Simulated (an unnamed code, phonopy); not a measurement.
## NaH: free energy at 0 K against volume, fitted and tested on a withheld row

System: NaH, 1 Na and 1 H in the cell, space group Fm-3m. From the study “How NaH (Fm-3m) expands on warming”.

Method: DFT RPBE, scalar-relativistic, plane waves, PAW (unnamed code).

Results; the value marked ? is withheld:

```csv
volume (Å³/atom),free energy at 0 K (meV/atom)
14.954,?
15.179,4.69
15.41,4.02
15.88,3.94
16.365,5.45
16.864,8.48
17.379,12.94
```

Q: Fit the rows given and predict the free energy at 0 K at volume = 14.954 Å³/atom.

**Law.** Energy against volume follows the Birch–Murnaghan form, which is a polynomial in the Eulerian strain: third order, a cubic in t = (V/15.88)^(−2/3) − 1. In symbols, E = c0 + c1 t + c2 t² + c3 t³, with free energy at 0 K in meV/atom.

**Fit.** Least squares on 6 rows gives c0 = 3.9382, c1 = -36.3995, c2 = 2004.47 and c3 = -254.172.

```
volume (Å³/atom)          t  computed     fit  computed − fit
          15.179   0.030556      4.69   4.690           0.000
           15.41   0.020231      4.02   4.020           0.000
           15.88          0      3.94   3.938           0.002
          16.365  -0.019857      5.45   5.453          -0.003
          16.864  -0.039288      8.48   8.478           0.002
          17.379  -0.058362     12.94  12.941          -0.001
```

The slope vanishes at t = 0.009095, so the minimum lies at V = 15.88 × (1 + t)^(−3/2) = 15.67 Å³/atom. There B = V d²E/dV² = (4/9)(1 + t)² (d²E/dt²) / V = 18.5 GPa.

**Prediction.** At volume = 14.954 Å³/atom, t = 0.040867, so the law predicts 5.781 meV/atom. The computed value is 5.80 meV/atom, 0.019 above the prediction. The row lies beyond the fitted rows, so this is an extrapolation. The miss is 10 times the rms residual of the fit, 0.002.

Wall times in the study that this comes from, which may hold more runs than are used here (unnamed code, RPBE, NaH, 2 atoms, k-mesh 8×8×8), all on 4 threads of Arm Neoverse V2, shared host:

| run | cutoff | q-mesh | wall time |
| --- | --- | --- | --- |
| cell relaxation | 420 eV | – | 1.4 s |
| DFPT phonons and thermal expansion | 487.2 eV | 4×4×4 | 4 min |

[Logs are printed without paths, hosts, clocks, repeated set-up lines and the standing remarks that a program may print on its own settings, such as how far it seeks lower states.]

[Hosts, paths, dates, database ids (printed as entryN), source tags and the programs' standing remarks are cut or masked in the printed files.]

[A step with changed settings may run another functional than the one named; its input shows which.]
